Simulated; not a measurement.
# V_O-V_In (−1) in a 80-atom cell of In2O3 (R-3c), part 2 of 2

How does the lattice of In2O3 (R-3c) respond to V_O-V_In at charge −1, and which states lie at the filling edge? The model is a cell of 80 host atoms with 1 O and 1 In taken out.

Plane-wave PAW DFT, r2SCAN; relaxation and single points of a defect supercell at fixed charge in a uniform background.

So far: The starting structure; Relaxation, r2SCAN.

## 3. Levels and charges at this geometry

Level of this step: plane-wave PAW DFT, r2SCAN; single point of a charged defect supercell on the structure relaxed with r2SCAN; PAW set soft_1.

Defect states can disperse in a cell of this size, so the energy is taken again at a 2×2×2 shifted mesh, on the relaxed structure. This run also reports how far each state near the gap is spread.

The sampling is now a 2×2×2 shifted mesh.

qm1.point/input.yaml reads:

```yaml
crystal:
  checkpoint: "../qm1.relax.run"
  host: checkpoint
total_charge: -1
basis:
  ecutwfc: 500
  xc_grid: 2
hamiltonian:
  xc: r2scan
  pseudopotentials: { kind: paw, paw: { folder: soft_1 } }
kpoints:
  mp_grid: { grid: [2, 2, 2], shift: [0.5, 0.5, 0.5] }
scf:
  occupations: { method: fermi_dirac, width: 0.01 }
  max_iter: 100
output:
  forces: true
  eigenvalues: true
  charged_corrections:
    epsilon: [5.22, 5.22, 4.98]
    static_epsilon: [12.14, 12.14, 15.15]
    defect_position: [0.600914, 0.276766, 0.702619]
  eigenstates: { localisation: true }
  populations: true
  band_densities: [{ bands: [v1, v1] }, { bands: [c1, c1] }]
  write_density: true
  write_potential: true
  volumetric_format: npy
  elf: true
checkpoint:
  read: "../qm1.relax.run"
  write: "../qm1.point.run"
  compress: false
  write_wavefunctions: false
  write_every: 100000
```

Launch:

```sh
dft run input.yaml --threads 9 --pin off --max-ram 37683MiB --backend cuda --events-out ev --progress --plain --runs-dir out
```

Numbers of over 12 decimals in the logs are rounded to 6 here.

Output:

```text
[...]
crystal.checkpoint: the structure is that of <dir>, a `relax` run, at its step 5: its result, under r2scan at a charge of -1 e; 78 atoms read, 0 with a starting moment; crystal.structure_sha256 for this input is
[...]
GPU FFT provider: cuFFT
GPU libraries: cuBLAS 13.8.2, cuFFT 12.4.0, cuSOLVER 12.3.4
Crystal: 78 atoms, lattice volume = 1020.616 Å³
Basis set: ecut = 500 eV, 25859 PW (Γ), exchange–correlation on 180×180×180 points (8 copies of the dense FFT grid, shifted against one another)
Bands: 421, of which v1, the nominal top of the filled ones, is band 343 counted from 1 (342 counted from 0)
Symmetry: 1 space group operations
[...]
k-points: 4 of 8 (time reversal used)
[...]
Stability of the state it starts from, as read at its close in the unpolarized treatment: not read negative (Ritz values of 1 − χ₀K, real part plus size of imaginary part, from 1.1 to 1.9, by its mixing steps under no symmetry)
[...]
GPU buffer pool allocated for 729000 grid points (all kernels)
[...]
SCF iter   8: F=-200697.956985 eV  HF=-200697.956985 eV  |F-HF|=6.49e-9  |Δ(HF+E_count)|=   5.30e-9  Δρ=6.04e-7  dr2=6.38e-9  dr2_τ=2.47e-10  ethr=1.46e-11  ⟨swp⟩=13.0  Hψ=13368  notcnv=0
SCF 1 converged in 8 iterations: F = -200697.956985 eV  dr2 = 6.38e-9
[...]
SCF converged after 8 iterations
Free energy (F): -200697.956985 eV
[...]
Internal energy: -200697.956985 eV  (E = F + TS)
E sigma→0 (E₀):  -200697.956985 eV
Fermi energy:    9.387883 eV
[...]
--- Forces (eV/Å), atoms counted from 1 ---
  atom   1  In     0.00105250     0.00392018    -0.00016405
  atom   2  In    -0.00092859    -0.00038225     0.00467105
  [... 3 atoms left out ...]
  atom   6  O     -0.00644079     0.00170198     0.00364861
  [... 4 atoms left out ...]
  atom  11  In     0.00654461     0.00394323     0.01008201
  atom  12  In    -0.00209369     0.00053988    -0.00751105
  [... 5 atoms left out ...]
  atom  18  O      0.00681213     0.01933493     0.00353782
  [... 31 atoms left out ...]
  atom  50  O      0.01126882    -0.01543342    -0.00175631
  [... 3 atoms left out ...]
  atom  54  O     -0.00679236     0.01816062    -0.00618836
  atom  55  O      0.02518112     0.00392809    -0.00613974
  [... 1 atom left out ...]
  atom  57  O     -0.01559734    -0.00158513     0.00376507
  atom  58  O      0.01575926    -0.01827290     0.00513264
  [... 13 atoms left out ...]
  atom  72  In     0.01014194    -0.01396476    -0.00822391
  [... 6 atoms left out ...]
  max |Σ_I F_I| component: 3.86e-4 eV/Å
[...]
F Makov-Payne    = n/a  (the rows are of the electrons' constant alone; dft place-levels tells what screens the charge)
[...]
--- Band table (eV) ---
[...]
[... further k-points left out ...]
--- Löwdin populations: 78 sites ---
  site symbol       q [e]
     0     In     11.7546
     1     In     11.7546
  [... 3 atoms left out ...]
     5      O      6.7791
  [... 4 atoms left out ...]
    10     In     11.7536
    11     In     11.7689
  [... 5 atoms left out ...]
    17      O      6.7921
  [... 31 atoms left out ...]
    49      O      6.8029
  [... 3 atoms left out ...]
    53      O      6.8015
    54      O      6.8019
  [... 1 atom left out ...]
    56      O      6.7795
    57      O      6.7841
  [... 13 atoms left out ...]
    71     In     11.7560
  [... 6 atoms left out ...]
  spilling = 0.003784 (of n_electrons = 686.000000)
--- Band densities, each state counted as filled ---
  window                                       electrons  max residual (eV)  cut levels
  bands: [v1, v1]                               2.000000            7.9e-10           0
  bands: [c1, c1]                               2.000000             1.1e-4           0
```

It took 37 s on 1 × NVIDIA H100 80GB HBM3 with 9 threads of AMD EPYC 7R13 (Zen 3), shared host; peak memory 2.6 GiB.

The column dr2 measures how far the density is from self-consistency, as an energy; F and HF (Harris–Foulkes) agree once it is small.

Under r2SCAN at a 2×2×2 shifted mesh the largest force component on this structure is 0.03 eV/Å.

States next to the filling edge at the first k-point, on the run's own zero (eigenstates.tsv). The participation number counts the atoms that a state is spread over, of 78; bands count from 0.

| spin | band | energy (eV) | occupation | participation | largest share on | share |
| --- | --- | --- | --- | --- | --- | --- |
| both | 337 | 8.187 | 2.00 | 15.5 | O54 | 0.19 |
| both | 338 | 8.219 | 2.00 | 11.4 | O50 | 0.22 |
| both | 339 | 8.259 | 2.00 | 10.0 | O18 | 0.24 |
| both | 340 | 8.290 | 2.00 | 9.9 | O77 | 0.17 |
| both | 341 | 8.373 | 2.00 | 6.8 | O77 | 0.28 |
| both | 342 | 8.603 | 2.00 | 4.2 | O55 | 0.36 |
| both | 343 | 10.170 | 0.00 | 64.7 | In72 | 0.05 |
| both | 344 | 11.760 | 0.00 | 27.3 | In72 | 0.14 |
| both | 345 | 12.477 | 0.00 | 34.1 | In72 | 0.13 |
| both | 346 | 12.982 | 0.00 | 26.2 | In72 | 0.10 |
| both | 347 | 13.400 | 0.00 | 55.9 | In24 | 0.04 |

Under r2SCAN at the first k-point of a 2×2×2 shifted mesh, the highest filled state is spread over 4 of 78 atoms, and the lowest empty one, 1.57 eV above it, is spread over 65 of 78 atoms.

Löwdin populations of the atoms near the centre, and their excess over far atoms of the same element, which can also hold differences between inequivalent host sites (the log counts sites from 0):

| atom | distance from the centre (Å) | electrons | excess |
| --- | --- | --- | --- |
| O18 | 2.55 | 6.792 | 0.001 |
| O50 | 2.59 | 6.803 | 0.012 |
| In11 | 2.68 | 11.754 | 0.002 |
| O54 | 2.73 | 6.801 | 0.010 |
| O55 | 2.74 | 6.802 | 0.011 |
| In72 | 2.99 | 11.756 | 0.005 |
| O6 | 3.02 | 6.779 | -0.012 |
| In12 | 3.22 | 11.769 | 0.018 |

Smooth density of the highest filled band in the ac plane at fractional y = 0.277, through the centre, with atoms of In and O within 0.45 Å of it.

Values in Å⁻³, 13 rows by 16 columns, each cell a mean:
```
0.00 0.00 0.00 0.00 0.00 0.00 0.00 0.00 0.00 0.00 0.01 0.00 0.00 0.00 0.00 0.00
0.00 0.00 0.00 0.00 0.00 0.00 0.00 0.00 0.00 0.00 0.00 0.00 0.00 0.00 0.00 0.00
0.00 0.00 0.00 0.00 0.00 0.00 0.00 0.00 0.00 0.00 0.00 0.00 0.00 0.00 0.00 0.00
0.00 0.00 0.00 0.00 0.00 0.00 0.00 0.00 0.00 0.00 0.00 0.00 0.00 0.00 0.00 0.00
0.00 0.00 0.00 0.00 0.00 0.00 0.00 0.00 0.00 0.00 0.00 0.00 0.01 0.00 0.00 0.00
0.00 0.00 0.00 0.00 0.00 0.00 0.00 0.00 0.00 0.00 0.00 0.00 0.04 0.09 0.01 0.00
0.00 0.03 0.03 0.00 0.00 0.00 0.00 0.00 0.00 0.01 0.02 0.00 0.01 0.06 0.17 0.04
0.01 0.00 0.01 0.00 0.00 0.00 0.00 0.00 0.00 0.01 0.01 0.00 0.00 0.00 0.08 0.07
0.00 0.00 0.00 0.00 0.00 0.00 0.00 0.00 0.00 0.00 0.00 0.00 0.00 0.00 0.00 0.00
0.00 0.00 0.00 0.00 0.00 0.00 0.00 0.00 0.00 0.00 0.00 0.00 0.00 0.00 0.00 0.00
0.00 0.00 0.00 0.00 0.00 0.00 0.00 0.00 0.00 0.00 0.00 0.00 0.00 0.00 0.00 0.00
0.00 0.00 0.00 0.00 0.00 0.00 0.00 0.00 0.00 0.00 0.00 0.00 0.00 0.00 0.00 0.00
0.00 0.00 0.00 0.00 0.00 0.00 0.00 0.00 0.00 0.00 0.00 0.00 0.00 0.00 0.00 0.00
```
Columns run along a (11.6 Å), rows up along c (11.6 Å). Atoms in or near the plane, at fractional coordinates: In at (0.32, 0.33), O at (0.38, 0.01), O at (0.13, 0.48), In at (0.32, 0.83), O at (0.12, 0.98), In at (0.82, 0.34), O at (0.87, 0.02), O at (0.62, 0.47), In at (0.82, 0.82), O at (0.89, 0.51), O at (0.62, 0.97).

Smooth density of the lowest empty band in the ac plane at fractional y = 0.277, through the centre, with atoms of In and O within 0.45 Å of it.

Values in units of 1e-2 Å⁻³, 13 rows by 16 columns, each cell a mean:
```
0.1 0.5 1.2 0.1 0.2 0.8 1.7 0.1 0.2 2.3 2.1 0.2 0.2 0.2 0.2 0.1
0.1 0.1 0.1 0.0 0.2 0.4 0.4 0.4 0.5 0.3 0.2 0.1 0.2 0.1 0.1 0.0
0.0 0.0 0.1 0.1 0.2 0.3 0.7 1.0 0.8 0.6 0.3 0.2 0.3 0.2 0.2 0.1
0.1 0.1 0.1 0.1 0.1 0.2 0.4 0.6 0.6 0.5 0.3 0.2 0.1 0.2 0.2 0.1
0.1 0.1 0.2 0.1 0.1 0.1 0.1 0.1 0.2 0.2 0.2 0.1 0.1 0.1 0.1 0.1
0.0 0.1 0.1 0.1 0.0 0.1 0.1 0.1 0.0 0.1 0.1 0.1 0.1 0.3 0.1 0.1
0.0 0.6 1.0 0.1 0.1 0.3 0.3 0.0 0.1 1.1 0.6 0.1 0.1 0.6 1.0 0.1
0.0 0.1 0.4 0.1 0.1 0.1 0.1 0.0 0.1 0.2 0.5 0.1 0.1 0.1 0.2 0.1
0.0 0.0 0.0 0.1 0.2 0.0 0.1 0.1 0.0 0.0 0.1 0.1 0.1 0.0 0.1 0.1
0.1 0.0 0.1 0.1 0.2 0.2 0.2 0.1 0.0 0.0 0.1 0.1 0.1 0.1 0.1 0.1
0.1 0.1 0.2 0.2 0.1 0.1 0.1 0.1 0.1 0.1 0.2 0.1 0.1 0.1 0.1 0.1
0.0 0.1 0.2 0.3 0.1 0.1 0.1 0.1 0.1 0.2 0.3 0.2 0.0 0.0 0.1 0.1
0.1 0.4 0.3 0.2 0.1 1.2 0.8 0.2 0.1 0.5 0.3 0.2 0.1 0.6 0.2 0.1
```
Columns run along a (11.6 Å), rows up along c (11.6 Å). Atoms in or near the plane, at fractional coordinates: In at (0.32, 0.33), O at (0.38, 0.01), O at (0.13, 0.48), In at (0.32, 0.83), O at (0.12, 0.98), In at (0.82, 0.34), O at (0.87, 0.02), O at (0.62, 0.47), In at (0.82, 0.82), O at (0.89, 0.51), O at (0.62, 0.97).

ELF in the ac plane at fractional y = 0.277, through the centre, with atoms of In and O within 0.45 Å of it. It is the smooth field of the valence electrons, not physical close to the nuclei.

Values, 13 rows by 16 columns, each cell a mean:
```
0.21 0.65 0.69 0.43 0.17 0.52 0.76 0.39 0.22 0.67 0.66 0.49 0.16 0.52 0.71 0.29
0.09 0.17 0.47 0.29 0.14 0.11 0.25 0.25 0.07 0.26 0.61 0.42 0.16 0.12 0.18 0.09
0.47 0.41 0.10 0.06 0.16 0.10 0.18 0.11 0.03 0.01 0.06 0.08 0.14 0.12 0.16 0.14
0.23 0.33 0.18 0.05 0.04 0.10 0.13 0.11 0.04 0.00 0.00 0.01 0.03 0.09 0.13 0.10
0.06 0.12 0.17 0.12 0.15 0.11 0.04 0.04 0.04 0.05 0.01 0.06 0.19 0.11 0.04 0.05
0.35 0.57 0.31 0.12 0.49 0.71 0.37 0.08 0.40 0.64 0.33 0.09 0.58 0.73 0.42 0.08
0.30 0.71 0.65 0.38 0.27 0.72 0.76 0.24 0.41 0.71 0.70 0.28 0.26 0.72 0.75 0.38
0.09 0.40 0.72 0.52 0.16 0.21 0.41 0.21 0.11 0.55 0.74 0.44 0.16 0.20 0.49 0.41
0.17 0.13 0.14 0.18 0.16 0.07 0.15 0.10 0.21 0.13 0.24 0.22 0.15 0.06 0.15 0.09
0.38 0.44 0.16 0.03 0.07 0.14 0.16 0.13 0.41 0.41 0.12 0.03 0.07 0.14 0.15 0.10
0.10 0.18 0.17 0.09 0.03 0.04 0.08 0.09 0.11 0.18 0.16 0.08 0.04 0.03 0.06 0.06
0.19 0.23 0.17 0.13 0.31 0.36 0.10 0.04 0.12 0.18 0.16 0.14 0.38 0.40 0.11 0.04
0.52 0.74 0.57 0.15 0.47 0.79 0.63 0.15 0.43 0.74 0.54 0.15 0.51 0.79 0.63 0.14
```
Columns run along a (11.6 Å), rows up along c (11.6 Å). Atoms in or near the plane, at fractional coordinates: In at (0.32, 0.33), O at (0.38, 0.01), O at (0.13, 0.48), In at (0.32, 0.83), O at (0.12, 0.98), In at (0.82, 0.34), O at (0.87, 0.02), O at (0.62, 0.47), In at (0.82, 0.82), O at (0.89, 0.51), O at (0.62, 0.97).

From the caveats of place-levels on the r2SCAN run of this state at a 2×2×2 shifted mesh, each cut to its opening words:

- charge −1: it parts from the run at its places by a charge that spreads by about 2.5 Å along one vector (1.6 Å or more is wide), by its potential at epsilon [5.22, 5.22, [...]
- charge −1: its displacements don't fall off away from the defect: farther atoms stand 0.05 Å off the host's places

## 4. Summary of results

| Property | Result |
| --- | --- |
| charge | −1 |
| total moment | none, the run has no spin polarisation |
| energy gained in the first finished relaxation of this state as set up | 3.75 eV, from the randomly displaced start |
| largest displacement from the ideal sites | 0.25 Å |
| atoms nearest to the centre | O 2.55, O 2.59, In 2.68, O 2.73, O 2.74, In 2.99, O 3.02 Å |
| highest filled state at the first k-point | spread over 4 of 78 atoms |
| lowest empty state at the first k-point | 1.57 eV above it, spread over 65 of 78 atoms |

What this shows: At charge −1 the cell relaxes by 3.75 eV from its start (a figure that depends in part on that start) in its first finished relaxation; after the last one (r2SCAN) atoms stand up to 0.25 Å from the ideal sites; at the first k-point the highest filled state is spread over 4 of 78 atoms and the lowest empty one lies 1.57 eV above it. place-levels (r2SCAN) holds charge −1 at 0 μB (lowest) and 2 μB (2.13 eV over the lowest), and puts (0/−1) at 0.69 eV and (−1/−2) at 1.85 eV (with band filling) above the valence top, with a gap of 1.80 eV. The energy fell by 3.748 eV from the randomly displaced start; against the sites as typed, O77 ends farthest off, by 0.25 Å, once the mean shift is taken out. Against a neutral run at the same places, place-levels reads the difference in charge as wide (2.55 Å where it is widest against the cell, wide from 1.57 Å); the carrier so read can be that of either run. What this leaves open: r2SCAN makes the gap too small and tends to spread out bound carriers; spin–orbit coupling, which can matter with heavy atoms, is left out.

[Logs are printed without paths, hosts, clocks, repeated set-up lines and the standing remarks that a program may print on its own settings, such as how far it seeks lower states.]

[Hosts, paths, dates, database ids (printed as entryN), source tags and the programs' standing remarks are cut or masked in the printed files.]

[A defect's name tells the site on which it was built; relaxed atoms can leave that site.]

[For some hosts the program warned that the k-mesh of the response run may be too coarse for force constants and the static dielectric constant; such warnings are not shown here.]
